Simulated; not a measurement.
## Hf (Im-3m, 1 atom in the cell): cost and accuracy of phonon frequencies

Which level is worth its cost for the vibrations of Hf (Im-3m, 1 atom in the cell)?

Main program and level: unnamed code; DFT PBEsol, scalar-relativistic, plane waves, PAW, in the first sound run; inputs show where later runs differ.

This is not the structure that Hf takes at ambient pressure and room temperature (hexagonal, No. 194); it is a model or a phase of other conditions.

### Step 1. Set-up

It takes space group Im-3m (No. 229, cubic). Conventional cell: a = 3.610 Å, b = 3.610 Å, c = 3.610 Å, α = 90.00°, β = 90.00°, γ = 90.00°. Nearest to Hf lie 8 Hf at 3.13 Å.

### Step 2. Coarse relaxation

The start is far from rest, so a relaxation with loose tolerances brings it close first.

The input, input.yaml:

```yaml
crystal:
  lattice:
    - [-1.805, 1.805, 1.805]
    - [1.805, -1.805, 1.805]
    - [1.805, 1.805, -1.805]
  atoms:
    - { symbol: Hf, position: [0.0, 0.0, 0.0] }
kpoints:
  mp_grid: { grid: [8, 8, 8] }
hamiltonian:
  xc: pbesol
scf:
  occupations: { method: gaussian, width: 0.1 }
output:
  forces: true
  stress: true
  eigenvalues: true
relax:
  adjacent_minimum: "off"
  f_tol: 0.05
  max_steps: 80
  cell: { stress_tol: 0.5 }
```

Launch:

```
dft run input.yaml --threads 4 --pin off --max-ram 7168MiB --backend cpu --events-out ev --progress --plain --runs-dir out
```

Numbers of over 12 decimals in the logs are rounded to 6 here.

Log:

```text
The last accepted step is kept in <dir> (removed where the run ends without a failure and the disk answers)
Engine: dft, aarch64-unknown-linux-gnu
Pseudopotentials: kind: paw
Pseudopotential: Hf, paw, valence charge 26, recommended cutoff 420 eV (normal), Hf.paw
Functional definition: PBEsol
  exchange = pbesol_x
  correlation = pbesol_c
Crystal: 1 atoms, lattice volume = 23.523 Å³
[...]
--- Relaxed structure (4 steps of the walk, 4 accepted, 1 SCFs on fresh bases) ---
  F+E_penalty+E_count = -15597.87020105 eV   max|allowed force component| = 0.000e0 eV/Å   (the final SCF, on the basis selected at the relaxed cell)
  cell:  # Å, volume = 21.3060 Å³
    - [-1.746415, 1.746415, 1.746415]
    - [1.746415, -1.746415, 1.746415]
    - [1.746415, 1.746415, -1.746415]
  atoms:
    - { symbol: Hf, position: [0.0, 0.0, 0.0] }
[key lines of the parts left out:]
SCF converged after 5 iterations
Free energy (F): -15597.870201 eV
Fermi energy:    20.444268 eV
P = ⅓ Tr σ = -0.0477 GPa (-0.477 kbar)
```

Elapsed: 1.4 s, on 4 threads of Arm Neoverse V2, shared host; peak memory 0.29 GiB; 4.2 s of CPU time.

The steps of the relaxation:

```tsv
step	energy less that of the first step (eV)	largest force component (eV/Å)	pressure (GPa)	volume (Å³)
1	0.0000	0.0000	-9.36	23.52
2	-0.0511	0.0000	6.09	20.25
3	-0.0698	0.0000	-0.63	21.42
4	-0.0701	0.0000	-0.04	21.31
5*	-0.0696	0.0000	-0.05	21.31
```

Relaxation steps marked * repeat the geometry before them on a plane-wave basis chosen anew for their cell, so energy and pressure can jump there.

```tsv
conventional cell, symmetrised	before	after	change
a (Å)	3.610	3.493	-3.2 %
b (Å)	3.610	3.493	-3.2 %
c (Å)	3.610	3.493	-3.2 %
volume (Å³/atom)	23.52	21.31	-9.4 %
```

The relaxed structure:

```xyz
1
Lattice="-1.7464 1.7464 1.7464 1.7464 -1.7464 1.7464 1.7464 1.7464 -1.7464" Properties=species:S:1:pos:R:3 pbc="T T T"
Hf    0.0000    0.0000    0.0000
```

This step gave:

```
pressure          : -0.04767 GPa
volume per atom   : 21.31 Å³
gap on the k-mesh : 0 eV
```

In this step the volume went from 23.52 to 21.31 Å³/atom.

### Step 3. Bringing the structure to rest

The cell and atoms are relaxed, since residual forces and stress would shift the frequencies.

input.yaml, the sections that differ from step 2:

```yaml
crystal:
  lattice:
    - [-1.7464154657, 1.7464154657, 1.7464154657]
    - [1.7464154657, -1.7464154657, 1.7464154657]
    - [1.7464154657, 1.7464154657, -1.7464154657]
  atoms:
    - { symbol: Hf, position: [0.0, 0.0, 0.0] }
kpoints:
  mp_grid: { grid: [16, 16, 16] }
relax:
  adjacent_minimum: "off"
  f_tol: 0.005
  max_steps: 80
  cell: { stress_tol: 0.05 }
# hamiltonian, scf, output: as in step 2
```

Log:

```text
[...]
Crystal: 1 atoms, lattice volume = 21.306 Å³
Basis set: ecut = 420 eV, 429 PW (Γ), exchange–correlation on 48×48×48 points (8 copies of the dense FFT grid, shifted against one another)
Bands: 17, of which v1, the nominal top of the filled ones, is band 13 counted from 1 (12 counted from 0)
Symmetry: 48 space group operations
[...]
k-points: 145 of 4096
[...]
k-point 144: bands = [... 9 lower, 9.2725, 9.2725, 17.7183, 17.7183, 27.6722, 27.6722, 27.6722, 28.1544]
--- Relaxed structure (3 steps of the walk, 2 accepted, 1 SCFs on fresh bases) ---
[...]
cell:  # Å, volume = 21.2662 Å³
    - [-1.745328, 1.745328, 1.745328]
    - [1.745328, -1.745328, 1.745328]
    - [1.745328, 1.745328, -1.745328]
  atoms:
    - { symbol: Hf, position: [0.0, 0.0, 0.0] }
[key lines of the parts left out:]
SCF converged after 4 iterations
Free energy (F): -15597.865112 eV
Fermi energy:    20.517683 eV
P = ⅓ Tr σ = -0.0002 GPa (-0.002 kbar)
```

It took 3.3 s on 4 threads; peak memory 0.36 GiB.

Little changed from the start: no atom moved by 0.005 Å and no cell edge by 0.1 %.

Numbers from this step:

| Quantity | Value |
| --- | --- |
| pressure | -1.92e-4 GPa |
| volume per atom | 21.27 Å³ |

In this step the volume went from 21.31 to 21.27 Å³/atom.

### Step 4. Relaxing to small forces for the phonons

Phonons need a cell at rest on their own settings, so the relaxation is repeated with tight tolerances on forces and stress, using the mesh and the filling of the phonon run that follows.

input.yaml, the sections that differ from step 3:

```yaml
crystal:
  lattice:
    - [-1.7453276415, 1.7453276415, 1.7453276415]
    - [1.7453276415, -1.7453276415, 1.7453276415]
    - [1.7453276415, 1.7453276415, -1.7453276415]
  atoms:
    - { symbol: Hf, position: [0.0, 0.0, 0.0] }
scf:
  occupations: { method: methfessel_paxton, width: 0.2 }
relax:
  adjacent_minimum: "off"
  f_tol: 0.001
  max_steps: 60
  cell: { stress_tol: 0.01 }
# kpoints, hamiltonian, output: as in step 3
```

Log:

```text
[...]
Crystal: 1 atoms, lattice volume = 21.266 Å³
Basis set: ecut = 420 eV, 429 PW (Γ), exchange–correlation on 48×48×48 points (8 copies of the dense FFT grid, shifted against one another)
Bands: 17, of which v1, the nominal top of the filled ones, is band 13 counted from 1 (12 counted from 0)
Symmetry: 48 space group operations
[...]
k-points: 145 of 4096
[...]
k-point 144: bands = [... 9 lower, 9.3044, 9.3044, 17.7402, 17.7402, 27.7097, 27.7097, 27.7097, 28.1921]
--- Relaxed structure (3 steps of the walk, 2 accepted, 1 SCFs on fresh bases) ---
[...]
cell:  # Å, volume = 21.2407 Å³
    - [-1.744628, 1.744628, 1.744628]
    - [1.744628, -1.744628, 1.744628]
    - [1.744628, 1.744628, -1.744628]
  atoms:
    - { symbol: Hf, position: [0.0, 0.0, 0.0] }
[key lines of the parts left out:]
SCF converged after 6 iterations
Free energy (F): -15597.859911 eV
Fermi energy:    20.544460 eV
P = ⅓ Tr σ = -0.0000 GPa (-0.000 kbar)
```

The job ended after 3.5 s (4 threads; peak memory 0.36 GiB).

Little changed from the start: no atom moved by 0.005 Å and no cell edge by 0.1 %.

Numbers from this step:

| Item | Value |
| --- | --- |
| pressure | -2.34e-5 GPa |
| volume per atom | 21.24 Å³ |

The forces vanish by symmetry and the pressure is 0.000 GPa, within the tolerances set. The cell now holds 21.24 Å³/atom.

### Step 5. Phonons at this level, cutoff 420 eV, task phonons by linear response

Phonons at the base level, against which the other rungs are read.

The input, input.yaml:

```yaml
crystal:
  lattice:
    - [-1.7446276143, 1.7446276143, 1.7446276143]
    - [1.7446276143, -1.7446276143, 1.7446276143]
    - [1.7446276143, 1.7446276143, -1.7446276143]
  atoms:
    - { symbol: Hf, position: [0.0, 0.0, 0.0] }
kpoints:
  mp_grid: { grid: [16, 16, 16] }
hamiltonian:
  xc: pbesol
scf:
  occupations: { method: methfessel_paxton, width: 0.2 }
output:
  eigenvalues: true
phonons:
  method: dfpt
  qmesh: [4, 4, 4]
  temperatures: { t_max: 1000, t_step: 50 }
  qpath:
    path:
      - [[0.0, 0.0, 0.0], [0.5, -0.5, 0.5], [0.0, 0.0, 0.5], [0.0, 0.0, 0.0], [0.25, 0.25, 0.25], [0.5, -0.5, 0.5]]
      - [[0.25, 0.25, 0.25], [0.0, 0.0, 0.5]]
    npoints: 10
```

Log:

```text
[...]
Crystal: 1 atoms, lattice volume = 21.241 Å³
Basis set: ecut = 420 eV, 381 PW (Γ), exchange–correlation on 48×48×48 points (8 copies of the dense FFT grid, shifted against one another)
Bands: 17, of which v1, the nominal top of the filled ones, is band 13 counted from 1 (12 counted from 0)
Symmetry: 48 space group operations
k-points: 145 of 4096
[...]
SCF iter   1: F=—  HF=-15597.860204 eV  |F-HF|=—  |Δ(HF+E_count)|=         —  Δρ=3.69e-3  dr2=1.58e-3  ethr=1.77e-3  ⟨swp⟩=4.7  Hψ=10273  notcnv=0
[...]
SCF iter  10: F=-15597.859911 eV  HF=-15597.859911 eV  |F-HF|=3.64e-12  |Δ(HF+E_count)|=  7.28e-12  S|Δr|=    0.00e0  Δρ=3.87e-9  dr2=1.19e-15  ethr=1.00e-12  ⟨swp⟩=5.1  Hψ=10076  notcnv=0
SCF 1 converged in 10 iterations: F = -15597.859911 eV  dr2 = 1.19e-15
[...]
NSCF: frozen V_eff on 145 k-points
[...]
DFPT response loops at q = (0, 0, 0) (fractional): preconditioner auto → Kerker (q_TF=auto, 2.822 Å⁻¹) (partly filled bands, converged f_vac=0.000); β = 1.00, the filter's whole step (`scf.mixing.beta` (0.50) is not read by the response loops under this deck's `scf.mixing.preconditioner`; to damp them name `kerker` or `kerker_dos`, under which they read `scf.mixing.beta`, and type it under 1.00, their step now; both keys bind the ground state too); Broyden in place of MSR1
[...]
SCF converged after 10 iterations
[...]
Free energy (F): -15597.859911 eV
[...]
Internal energy: -15597.863388 eV  (E = F + TS)
E sigma→0 (E₀):  -15597.860780 eV
Entropy (-TS):   0.003478 eV (3.478 meV/atom)
Fermi energy:    20.544460 eV
[...]
--- Band table (eV; the first three rows and the last of 145) ---
  k-point 0: bands = [... 9 lower, 9.2940, 9.3297, 13.3476, 22.0797, 22.0797, 22.0797, 25.0263, 25.0263]
  k-point 1: bands = [... 9 lower, 9.2932, 9.3265, 13.5017, 21.9708, 22.0406, 22.2338, 24.8455, 25.0248]
  k-point 2: bands = [... 9 lower, 9.2910, 9.3189, 13.9465, 21.6786, 21.8708, 22.6901, 24.5165, 25.0330]
  k-point 144: bands = [... 9 lower, 9.3044, 9.3044, 17.7402, 17.7402, 27.7097, 27.7097, 27.7097, 28.1921]
--- Phonons (Γ-DFPT): 1 representative perturbation + reference (Σ response iterations 3) ---
  ASR residual: 1.948e-6 → 0.000e0 eV/Å²; symmetrization residual: 6.660e-12 eV/Å²
  ASR residual per site (eV/Å²): 1.95e-6
  Γ frequencies (cm⁻¹): 0.00 0.00 0.00
--- Phonons (arbitrary-q DFPT): 8 irreducible q on the 4×4×4 mesh ---
  q = [0.0000, 0.0000, 0.0000] (star 1, of the zone-centre solve; hermiticity 8.91e-7, symmetrization 3.01e-6): -0.00 -0.00 0.00
  q = [0.0000, 0.0000, 0.2500] (star 12, 2 solved perturbations in 3336 linear systems a pass and spin channel, the states on 2176 of 4096 k-point pairs; hermiticity 5.97e-13, symmetrization 1.50e-11): -45.88 56.46 93.48
[...]
q = [0.2500, 0.2500, 0.2500] (star 2, 1 solved perturbation on 589 of 4096 k-point pairs; hermiticity 7.78e-12, symmetrization 1.72e-11): -36.41 -36.41 -36.41
[...]
sum rule: each row above includes the acoustic sum rule's correction from the zone centre's row sums; it moved no ω² by more than (0.05 cm⁻¹)²
  mesh force constants: q→R imaginary residual 0.00e0; ASR residual 1.948e-6 → 0.000e0 eV/Å²; symmetrization residual 2.220e-15 eV/Å²
  interpolated dispersion: 62 rows × 3 modes
  density of states and harmonic sums: on the 28×28×28 q-mesh, interpolated from the force constants of a 4×4×4 supercell (no non-analytic term)
  largest difference from the sums on the solved wave vectors: F 3.79e-2 eV, S 4.76e-5 and C_V 9.84e-6 eV/K
  zero-point energy: 0.012487 eV/cell   skipped modes (ω ≤ 0): 421, of them read as no rigid motion or as one in doubt: 418 (6.849e-1 modes/cell left out, lowest -87.85 cm⁻¹)   left out of the sums: 2.28e-1 of the cell's modes: C_V's classical limit lies that fraction below 3 k_B per atom; for a crystal, a wire or a layer, F and S can be off by more, and a phonons.interpolated_qmesh denser along its periods is the remedy for the sampling
```

Elapsed: 2.7 min, on 4 threads; peak memory 4 GiB; 10 min of CPU time.

In the SCF lines HF is the Harris–Foulkes energy and dr2 the Hartree energy of the density residual, in eV; the loop may stop once dr2 is under the threshold and the program's other checks hold. Hψ counts applications of the Hamiltonian.

Numbers from this step:

```yaml
sum_rule_residual_before_enforcement: 1.95e-6 eV/Å²
lowest_frequency_on_the_path: -87.83 cm⁻¹
highest_frequency_on_the_path_or_at_a_solved_wavevector: 138.3 cm⁻¹
lowest_mode_on_the_q_mesh_acoustic_modes_at_gamma_apart: -87.54 cm⁻¹
```

Interpolated from a 4×4×4 q mesh. The phonon branches at the labelled points (cm⁻¹):

```tsv
point	branch 1	branch 2	branch 3
Γ	0	0	0
halfway	74	92	92
H	138	138	138
halfway	96	117	119
N	-88	88	96
halfway	-46	56	94
Γ	0	0	0
halfway	-44	-44	118
P	-36	-36	-36
halfway	79	107	107
H	138	138	138
jump to P	-36	-36	-36
halfway	-86	65	86
N	-88	88	96
```

The phonon branches as a text plot (rows in cm⁻¹):

```
    134 |         ******                                ***
    124 |        **    **                   *          *
    115 |        *      ***                * *        *
    105 |       *         **              *          **
     96 |     **         * *******                  *          **
     86 |       *           ****  *      *    *               ***
     77 |    ***                *                  * *       **
     68 |    *            *        *                        *
     58 |   *                    *      *      *  *
     49 |  **                     * *                        *
     39 |                          *                *
     30 | **                           *         *         **
     21 | *                         **
     11 |                            *
      2 |*                            ***
     -8 |                            *
    -17 |                           *    *
    -27 |                          *      *
    -36 |                         *             *          *
    -45 |                        *         *       *
    -55 |                                   *  *           *
    -64 |                  *                 **  **
    -74 |                       *                           *
    -83 |                   ****                             ****
         Γ           H       N        Γ         P        H|P    N
```

Acoustic zeros apart, the lowest mode solved is imaginary, 87.5i cm⁻¹, so the energy falls along it.

### Step 6. Relaxation at the next level, cutoff 420 eV, level LDA, PAW

LDA is the simplest rung. It overbinds, so a smaller cell is to be expected. The cell is relaxed at this level first, starting from the base cell; the level goes from PBEsol, PAW to LDA, PAW.

This step: DFT LDA, scalar-relativistic, plane waves, PAW.

input.yaml, the sections that differ from step 5:

```yaml
hamiltonian:
  xc: lda
output:
  forces: true
  stress: true
  eigenvalues: true
relax:
  adjacent_minimum: "off"
  f_tol: 0.001
  max_steps: 60
  cell: { stress_tol: 0.01 }
# crystal, kpoints, scf: as in step 5
# phonons: removed
```

Log:

```text
[...]
Crystal: 1 atoms, lattice volume = 21.241 Å³
Basis set: ecut = 420 eV, 381 PW (Γ)
Bands: 17, of which v1, the nominal top of the filled ones, is band 13 counted from 1 (12 counted from 0)
Symmetry: 48 space group operations
[...]
k-points: 145 of 4096
[...]
k-point 144: bands = [... 9 lower, 10.1119, 10.1119, 18.3144, 18.3144, 28.7169, 28.7169, 28.7169, 29.3726]
--- Relaxed structure (4 steps of the walk, 3 accepted, 1 SCFs on fresh bases) ---
[...]
cell:  # Å, volume = 20.3887 Å³
    - [-1.720984, 1.720984, 1.720984]
    - [1.720984, -1.720984, 1.720984]
    - [1.720984, 1.720984, -1.720984]
  atoms:
    - { symbol: Hf, position: [0.0, 0.0, 0.0] }
[key lines of the parts left out:]
SCF converged after 7 iterations
Free energy (F): -15476.713302 eV
Fermi energy:    21.308825 eV
P = ⅓ Tr σ = -0.0072 GPa (-0.072 kbar)
```

The job ended after 4 s (4 threads; peak memory 0.36 GiB).

Relaxation path:

```tsv
step	energy less that of the first step (eV)	largest force component (eV/Å)	pressure (GPa)	volume (Å³)
1	0.0000	0.0000	-4.37	21.24
2	0.0055	0.0000	6.06	19.41
3	-0.0121	0.0000	-0.27	20.44
4	-0.0121	0.0000	-0.01	20.39
5*	-0.0120	0.0000	-0.01	20.39
```

Relaxation steps marked * repeat the geometry before them on a plane-wave basis chosen anew for their cell, so energy and pressure can jump there. Relaxation step 2 was tried and not accepted.

```tsv
conventional cell, symmetrised	before	after	change
a (Å)	3.489	3.442	-1.4 %
b (Å)	3.489	3.442	-1.4 %
c (Å)	3.489	3.442	-1.4 %
volume (Å³/atom)	21.24	20.39	-4.0 %
```

The relaxed structure:

```xyz
1
Lattice="-1.7210 1.7210 1.7210 1.7210 -1.7210 1.7210 1.7210 1.7210 -1.7210" Properties=species:S:1:pos:R:3 pbc="T T T"
Hf    0.0000    0.0000    0.0000
```

This step gave:

| Property | Result |
| --- | --- |
| pressure | -0.007207 GPa |
| volume per atom | 20.39 Å³ |

The volume is 20.39 Å³/atom, -4.0 % against the base level.

The cell shrank by 4.0 % in volume.

### Step 7. Phonons at this level, cutoff 420 eV, task phonons by linear response (run 2)

Phonons at this level's own cell.

The input, input.yaml:

```yaml
crystal:
  lattice:
    - [-1.7209839445, 1.7209839445, 1.7209839445]
    - [1.7209839445, -1.7209839445, 1.7209839445]
    - [1.7209839445, 1.7209839445, -1.7209839445]
  atoms:
    - { symbol: Hf, position: [0.0, 0.0, 0.0] }
kpoints:
  mp_grid: { grid: [16, 16, 16] }
hamiltonian:
  xc: lda
scf:
  occupations: { method: methfessel_paxton, width: 0.2 }
output:
  eigenvalues: true
phonons:
  method: dfpt
  qmesh: [4, 4, 4]
  temperatures: { t_max: 1000, t_step: 50 }
  qpath:
    path:
      - [[0.0, 0.0, 0.0], [0.5, -0.5, 0.5], [0.0, 0.0, 0.5], [0.0, 0.0, 0.0], [0.25, 0.25, 0.25], [0.5, -0.5, 0.5]]
      - [[0.25, 0.25, 0.25], [0.0, 0.0, 0.5]]
    npoints: 10
```

Log:

```text
[...]
Crystal: 1 atoms, lattice volume = 20.389 Å³
Basis set: ecut = 420 eV, 381 PW (Γ), exchange–correlation on 40×40×40 points (8 copies of the dense FFT grid, shifted against one another)
Bands: 17, of which v1, the nominal top of the filled ones, is band 13 counted from 1 (12 counted from 0)
Symmetry: 48 space group operations
k-points: 145 of 4096
[...]
k-point 144: bands = [... 9 lower, 10.1119, 10.1119, 18.3144, 18.3144, 28.7169, 28.7169, 28.7169, 29.3726]
[...]
ASR residual: 4.845e-6 → 0.000e0 eV/Å²; symmetrization residual: 1.213e-11 eV/Å²
  ASR residual per site (eV/Å²): 4.85e-6
  Γ frequencies (cm⁻¹): 0.00 0.00 0.00
--- Phonons (arbitrary-q DFPT): 8 irreducible q on the 4×4×4 mesh ---
[...]
interpolated dispersion: 62 rows × 3 modes
[...]
[key lines of the parts left out:]
SCF converged after 10 iterations
Free energy (F): -15476.713303 eV
Fermi energy:    21.308825 eV
```

Run time: 2.3 min. Hardware: 4 threads; peak memory 3.8 GiB; 8.8 min of CPU time.

Interpolated from a 4×4×4 q mesh. The phonon branches at the labelled points (cm⁻¹):

```tsv
point	branch 1	branch 2	branch 3
Γ	0	0	0
halfway	74	90	90
H	140	140	140
halfway	97	117	120
N	-83	86	93
halfway	-42	55	96
Γ	0	0	0
halfway	-40	-40	120
P	-10	-10	-10
halfway	76	109	109
H	140	140	140
jump to P	-10	-10	-10
halfway	-80	68	89
N	-83	86	93
```

The phonon branches as a text plot (rows in cm⁻¹):

```
    136 |         ******                                ***
    126 |        **    **                   *          *
    117 |               ***                * *        **
    108 |       **        *               *          *
     98 |                * ** ****            *     * *
     89 |     ***          ****   *      *                    ***
     80 |                      *                   * *       ***
     70 |    ***          *     *  *           *  *         *
     61 |   *                           *                    *
     52 |  **                    *  *
     43 |                         *              *         **
     33 | **                       *   *            *
     24 |                           **
     15 | *                          *                     *
      5 |                              **
     -4 |*                           **
    -13 |                           *    *      *
    -23 |                          *      *
    -32 |                         *
    -41 |                        *         *   *           *
    -51 |                                   ***    *
    -60 |                  *                     **
    -69 |                       *                           *
    -79 |                   ****                             ****
         Γ           H       N        Γ         P        H|P    N
```

The highest frequency on the path or at a solved wavevector is 140.3 cm⁻¹, +2.0 cm⁻¹ against the base run, at a volume -4.0 % from the base. Acoustic zeros apart, the lowest mode solved is imaginary, 83.0i cm⁻¹, so the energy falls along it.

[end of part 1 of 3]

[Logs are printed without paths, hosts, clocks, repeated set-up lines and the standing remarks that a program may print on its own settings, such as how far it seeks lower states.]

[Hosts, paths, dates, database ids (printed as entryN), source tags and the programs' standing remarks are cut or masked in the printed files.]
